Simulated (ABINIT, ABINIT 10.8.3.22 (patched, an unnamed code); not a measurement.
## Converging GW for LiBr (Fm-3m) in ABINIT

Wanted: a converged G0W0 gap of LiBr (Fm-3m), or an estimate of the limit.

Method: PBE and many-body steps on it, plane waves, in ABINIT 10.8.3.22 (patched build).

This is a report of a sequence of runs, with most program output left out.

## (1) The structure

Symmetry: Fm-3m, No. 225, cubic system. Conventional cell: a = 5.501 Å, b = 5.501 Å, c = 5.501 Å, α = 90.00°, β = 90.00°, γ = 90.00°. Nearest to Li lie 6 Br at 2.75 Å. Br has 6 Li at 2.75 Å nearest. Farther neighbours and most contacts between anions are not listed.

The cell and positions come from the Crystallography Open Database and are kept as given unless a step says otherwise.

## (2) Empty states on the mesh, 4×4×4 mesh, 141 bands

This step: ABINIT 10.8.3.22 (patched build); DFT, PBE, plane waves, norm-conserving pseudopotentials.

The sums over transitions need many empty states on a uniform mesh; this step solves for them.

Input file run.abi:

```
acell 3*1.0 Angstrom
rprim 
  0.000000000000 2.750650000000 2.750650000000
  2.750650000000 0.000000000000 2.750650000000
  2.750650000000 2.750650000000 0.000000000000
ntypat 2
znucl 3 35
natom 2
typat 1 2
xred 
  0.000000000000 0.000000000000 0.000000000000
  0.500000000000 0.500000000000 0.500000000000
pp_dirpath "pseudos"
pseudos "Li.upf, Br.upf"
ecut 33
ngkpt 4 4 4
nshiftk 1
shiftk 0 0 0
kptopt 1
chksymbreak 0
iscf -2
irdden 1
istwfk *1
nband 141
nbdbuf 12
tolwfr 1e-09
nstep 60
prtvol 0
indata_prefix "in"
outdata_prefix "out"
tmpdata_prefix "tmp"
```

The run is started by

```sh
$ abinit run.abi > log
```

Run time: 2.2 min. Hardware: 1 MPI rank of Arm Neoverse V1, shared host; peak memory 0.1 GiB.

Numbers from this step:

| Property | Result |
| --- | --- |
| gap | 4.938 eV |
| k of the valence top | 0, 0, 0 |
| k of the conduction bottom | 0, 0, 0 |
| least direct gap | 4.938 eV |
| k points computed | 8 |
| lowest point of the top converged band, above the valence top | 112.4290 eV |

On this mesh the gap is 4.938 eV.

The density comes from a self-consistent run that is not shown.

## (3) Screening, 4×4×4 mesh, 20 bands, screening to 76.2 eV

The RPA dielectric matrix is built and inverted for each q.

This step: RPA screening on PBE, plane waves, norm-conserving pseudopotentials.

Changes to run.abi since step 2:

```diff
@@ -20,10 +20,11 @@
 chksymbreak 0
-iscf -2
-irdden 1
 istwfk *1
-nband 141
-nbdbuf 12
-tolwfr 1e-09
-nstep 60
-prtvol 0
+occopt 1
+irdwfk 1
+optdriver 3
+nband 20
+ecuteps 2.8
+inclvkb 2
+awtr 1
+symchi 1
 indata_prefix "in"
```

The run is started by

```sh
$ abinit run.abi > log
```

Wall time 5.3 s (1 MPI rank); peak memory 0.12 GiB.

Numbers from this step:

```
ε∞ with local fields, on this mesh, along the program's q direction : 3.314
the same without local fields                                       : 3.918
plasma frequency                                                    : 18.20 eV
plane waves in the screening matrix                                 : 59
```

Local fields lower ε∞ by 15 %. On a Γ-centred mesh this coarse the value itself is usually too large, while a short band sum pulls it down.

## (4) 20 bands, 76.2 eV

The self-energy is evaluated for the states that the input lists, and the levels follow from it, in one-shot runs by the linearised quasiparticle equation.

This step: G0W0 on PBE, plane waves, norm-conserving pseudopotentials.

Changes to run.abi since step 3:

```diff
@@ -23,8 +23,15 @@
 irdwfk 1
-optdriver 3
+optdriver 4
 nband 20
+gwcalctyp 0
+ecutsigx 33
+symsigma 1
+nkptgw 1
+kptgw 
+  0.0000000000 0.0000000000 0.0000000000
+bdgw 
+  3 9
 ecuteps 2.8
-inclvkb 2
-awtr 1
-symchi 1
+irdscr 1
+ppmodel 1
 indata_prefix "in"
```

The run is started by

```sh
$ abinit run.abi > log
```

Run time: 2.6 s. Hardware: 1 MPI rank; peak memory 0.15 GiB.

This step gave:

```yaml
g0w0_gap_on_the_points_computed: 6.838 eV
starting_gap_on_the_mesh: 4.938 eV
k_of_the_valence_top: 0, 0, 0
k_of_the_conduction_bottom: 0, 0, 0
z_at_the_valence_top: 0.816
z_at_the_conduction_bottom: 0.847
least_direct_g0w0_gap_on_the_computed_points: 6.838 eV
```

The gap on the mesh goes from 4.94 eV to 6.84 eV, a correction of +1.90 eV.

## (5) Screening, 4×4×4 mesh, 55 bands, screening to 141.5 eV

This step: RPA screening on PBE, plane waves, norm-conserving pseudopotentials.

Changes to run.abi since step 4:

```diff
@@ -23,15 +23,8 @@
 irdwfk 1
-optdriver 4
-nband 20
-gwcalctyp 0
-ecutsigx 33
-symsigma 1
-nkptgw 1
-kptgw 
-  0.0000000000 0.0000000000 0.0000000000
-bdgw 
-  3 9
-ecuteps 2.8
-irdscr 1
-ppmodel 1
+optdriver 3
+nband 55
+ecuteps 5.2
+inclvkb 2
+awtr 1
+symchi 1
 indata_prefix "in"
```

The run is started by

```sh
$ abinit run.abi > log
```

The job ended after 23 s (1 MPI rank; peak memory 0.22 GiB).

This step gave:

```yaml
eps_infinity_with_local_fields_on_this_mesh_along_the_program_s_q_direction: 3.320
the_same_without_local_fields: 3.931
plasma_frequency: 18.20 eV
plane_waves_in_the_screening_matrix: 169
```

## (6) 55 bands, 141.5 eV

This step: G0W0 on PBE, plane waves, norm-conserving pseudopotentials.

Changes to run.abi since step 5:

```diff
@@ -23,8 +23,15 @@
 irdwfk 1
-optdriver 3
+optdriver 4
 nband 55
+gwcalctyp 0
+ecutsigx 33
+symsigma 1
+nkptgw 1
+kptgw 
+  0.0000000000 0.0000000000 0.0000000000
+bdgw 
+  3 9
 ecuteps 5.2
-inclvkb 2
-awtr 1
-symchi 1
+irdscr 1
+ppmodel 1
 indata_prefix "in"
```

The run is started by

```sh
$ abinit run.abi > log
```

Wall time 7.4 s (1 MPI rank); peak memory 0.23 GiB.

This step gave:

| Item | Value |
| --- | --- |
| G0W0 gap on the points computed | 6.946 eV |
| starting gap on the mesh | 4.938 eV |
| k of the valence top | 0, 0, 0 |
| k of the conduction bottom | 0, 0, 0 |
| Z at the valence top | 0.808 |
| Z at the conduction bottom | 0.841 |
| least direct G0W0 gap on the computed points | 6.946 eV |

Against G0W0 in ABINIT (4×4×4 mesh, 20 bands, screening to 76.2 eV, Godby-Needs plasmon pole), the gap moves by +0.108 eV.

## (7) Screening, 4×4×4 mesh, 129 bands, screening to 217.7 eV

This step: RPA screening on PBE, plane waves, norm-conserving pseudopotentials.

Changes to run.abi since step 6:

```diff
@@ -23,15 +23,8 @@
 irdwfk 1
-optdriver 4
-nband 55
-gwcalctyp 0
-ecutsigx 33
-symsigma 1
-nkptgw 1
-kptgw 
-  0.0000000000 0.0000000000 0.0000000000
-bdgw 
-  3 9
-ecuteps 5.2
-irdscr 1
-ppmodel 1
+optdriver 3
+nband 129
+ecuteps 8
+inclvkb 2
+awtr 1
+symchi 1
 indata_prefix "in"
```

The run is started by

```sh
$ abinit run.abi > log
```

Elapsed: 2 min, on 1 MPI rank; peak memory 0.54 GiB.

Numbers from this step:

```yaml
eps_infinity_with_local_fields_on_this_mesh_along_the_program_s_q_direction: 3.321
the_same_without_local_fields: 3.933
plasma_frequency: 18.20 eV
plane_waves_in_the_screening_matrix: 307
```

## (8) 129 bands, 217.7 eV

This step: G0W0 on PBE, plane waves, norm-conserving pseudopotentials.

Changes to run.abi since step 7:

```diff
@@ -23,8 +23,15 @@
 irdwfk 1
-optdriver 3
+optdriver 4
 nband 129
+gwcalctyp 0
+ecutsigx 33
+symsigma 1
+nkptgw 1
+kptgw 
+  0.0000000000 0.0000000000 0.0000000000
+bdgw 
+  3 9
 ecuteps 8
-inclvkb 2
-awtr 1
-symchi 1
+irdscr 1
+ppmodel 1
 indata_prefix "in"
```

The run is started by

```sh
$ abinit run.abi > log
```

The job ended after 40 s (1 MPI rank; peak memory 0.58 GiB).

Numbers from this step:

| Property | Result |
| --- | --- |
| G0W0 gap on the points computed | 7.076 eV |
| starting gap on the mesh | 4.938 eV |
| k of the valence top | 0, 0, 0 |
| k of the conduction bottom | 0, 0, 0 |
| least direct G0W0 gap on the computed points | 7.076 eV |

Against G0W0 in ABINIT (4×4×4 mesh, 55 bands, screening to 141.5 eV, Godby-Needs plasmon pole), the gap moves by +0.130 eV.

## (9) The runs together

Times are wall times on 1 MPI rank of Arm Neoverse V1, shared host, good to a factor of about two. A run's time includes the screening step that it read.

```
                run   mesh  bands  screening cutoff (eV)  DFT gap (eV)  gap on the mesh (eV)  direct (eV)  ε∞ used     time
  20 bands, 76.2 eV  4×4×4     20                   76.2         4.938                 6.838        6.838     3.31      8 s
 55 bands, 141.5 eV  4×4×4     55                  141.5         4.938                 6.946        6.946     3.32     30 s
129 bands, 217.7 eV  4×4×4    129                  217.7         4.938                 7.076        7.076     3.32  2.7 min
```

## (10) Summary of results

```yaml
20_bands_76p2_ev: 6.838 eV
55_bands_141p5_ev: 6.946 eV
129_bands_217p7_ev: 7.076 eV
known_limits: not at the basis limit; no spin-orbit coupling; coarse k mesh
```

What this shows: From the first rung to the last the gap moves by +0.24 eV for 20 times the time. The steps are not yet shrinking, so no limit is drawn. In the G0W0 runs levels were corrected at 1 k point alone, so a gap called «on the mesh» is the least over those, and an edge elsewhere would be missed. The 4×4×4 mesh is coarse for this cell, which bears on the long-range parts of exchange and screening. The many-body steps are scalar-relativistic: spin-orbit coupling is not in them.

[Paths, hosts, dates, memory and timing lines, banners, echoed tables and standing remarks are left out of the program output.]

[Logs are printed without paths, hosts, clocks, repeated set-up lines and the standing remarks that a program may print on its own settings, such as how far it seeks lower states.]

[Runs of the session that timed out or met a known fault of the program may be left out.]

[Hosts, paths, dates, database ids (printed as entryN), source tags and the programs' standing remarks are cut or masked in the printed files.]

[G0W0 gaps are taken among the corrected bands and points alone; a level outside them can change the order at an edge.]

[Where the unnamed code stands beside ABINIT at settings called matched, ABINIT's density can come from a denser mesh and the files from another edition; pairs whose starting gaps differed by over 0.03 eV were left out, so agreement reads better than it is.]
